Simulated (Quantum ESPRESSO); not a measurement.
Computed results, one entry a study.

```json
{"subject": "Osmium (P6_3/mmc): phonons by linear response", "lattice_ang": [[2.752, 0.0, 0.0], [-1.376, 2.3833, 0.0], [0.0, 0.0, 4.3466]], "atoms": [["Os", 0.3333, 0.6667, 0.25], ["Os", 0.6667, 0.3333, 0.75]], "method": "DFT PBE, scalar-relativistic, plane waves, GBRV ultrasoft pseudopotentials", "program": "Quantum ESPRESSO 7.5", "settings_of_one_run": "cutoff 40 Ry, 15×15×8 k-mesh, Marzari-Vanderbilt occupations, smearing width 0.02 Ry, response threshold 1.00e-18, electron phonon on, 3×3×2 q-mesh", "notes": "These are harmonic frequencies at zero temperature: anharmonic shifts and linewidths and thermal expansion are left out. Spin-orbit coupling is left out, which can matter for the heavy elements here. In a metal the frequencies hang on the k mesh and the smearing, most of all near Kohn anomalies. The q mesh stands for a supercell only 8.3 Å across, so branches between the solved wavevectors are rough.", "results": {"space_group_after_relaxation": "P6_3/mmc", "volume_per_atom": "14.3 Å³", "highest_optical_zone_centre_mode_no_lo_to_term": "217.4 cm⁻¹", "lowest_optical_zone_centre_mode": "162.7 cm⁻¹", "q_mesh": "3×3×2", "lowest_mode_on_the_q_mesh_acoustic_ones_at_the_zone_centre_apart": "114.2 cm⁻¹", "zero_point_energy_per_atom": "30.3 meV", "heat_capacity_at_300_k": "23.7 J/(mol atoms K)", "vibrational_entropy_at_300_k": "32.4 J/(mol atoms K)", "imaginary_modes_on_the_q_mesh": "none"}}
```

Wall times in the study that this comes from, which may hold more runs than are used here (PBE, Os, 2 atoms), on shared hosts:

| program | run | k-mesh | cutoff | q-mesh | hardware | runs | wall time |
| --- | --- | --- | --- | --- | --- | --- | --- |
| Quantum ESPRESSO's pw.x | SCF | 9×9×4 | 40 Ry | – | 4 MPI ranks of Arm Neoverse V1 | 1 | 3.8 s |
| Quantum ESPRESSO's pw.x | cell relaxation | 15×15×8 | 48 Ry | – | 4 MPI ranks of Arm Neoverse V1 | 1 | 76 s |
| Quantum ESPRESSO's pw.x | SCF | 15×15×8 | 40 Ry | – | 4 MPI ranks of Arm Neoverse V1 | 4 | 14 to 27 s each |
| Quantum ESPRESSO's pw.x | SCF | 30×30×16 | 40 Ry | – | 4 MPI ranks of Arm Neoverse V1 | 1 | 62 s |
| Quantum ESPRESSO's ph.x | phonons by linear response | 15×15×8 | 40 Ry | 3×3×2 | 4 MPI ranks of Arm Neoverse V1 | 1 | 88 min |
| Quantum ESPRESSO's q2r.x | real-space force constants | 15×15×8 | 40 Ry | 3×3×2 | 1 thread of Arm Neoverse V1 | 1 | 0.48 s |
| Quantum ESPRESSO's matdyn.x | phonon dispersion | 15×15×8 | 40 Ry | 3×3×2 | 1 thread of Arm Neoverse V1 | 1 | 0.47 s |
| Quantum ESPRESSO's matdyn.x | phonon density of states, Eliashberg function | 15×15×8 | 40 Ry | 3×3×2 | 1 thread of Arm Neoverse V1 | 1 | 37 s |
| Quantum ESPRESSO's dynmat.x | zone-centre modes, IR and Raman | 15×15×8 | 40 Ry | – | 1 thread of Arm Neoverse V1 | 1 | 0.46 s |

Each time is that of one step. Some steps read the files of earlier runs, which need not all be listed here.

[Host names and launcher messages were left out of these logs when they were recorded.]

[Logs are printed without paths, hosts, clocks, repeated set-up lines and the standing remarks that a program may print on its own settings, such as how far it seeks lower states.]

[Hosts, paths, dates, database ids (printed as entryN), source tags and the programs' standing remarks are cut or masked in the printed files.]
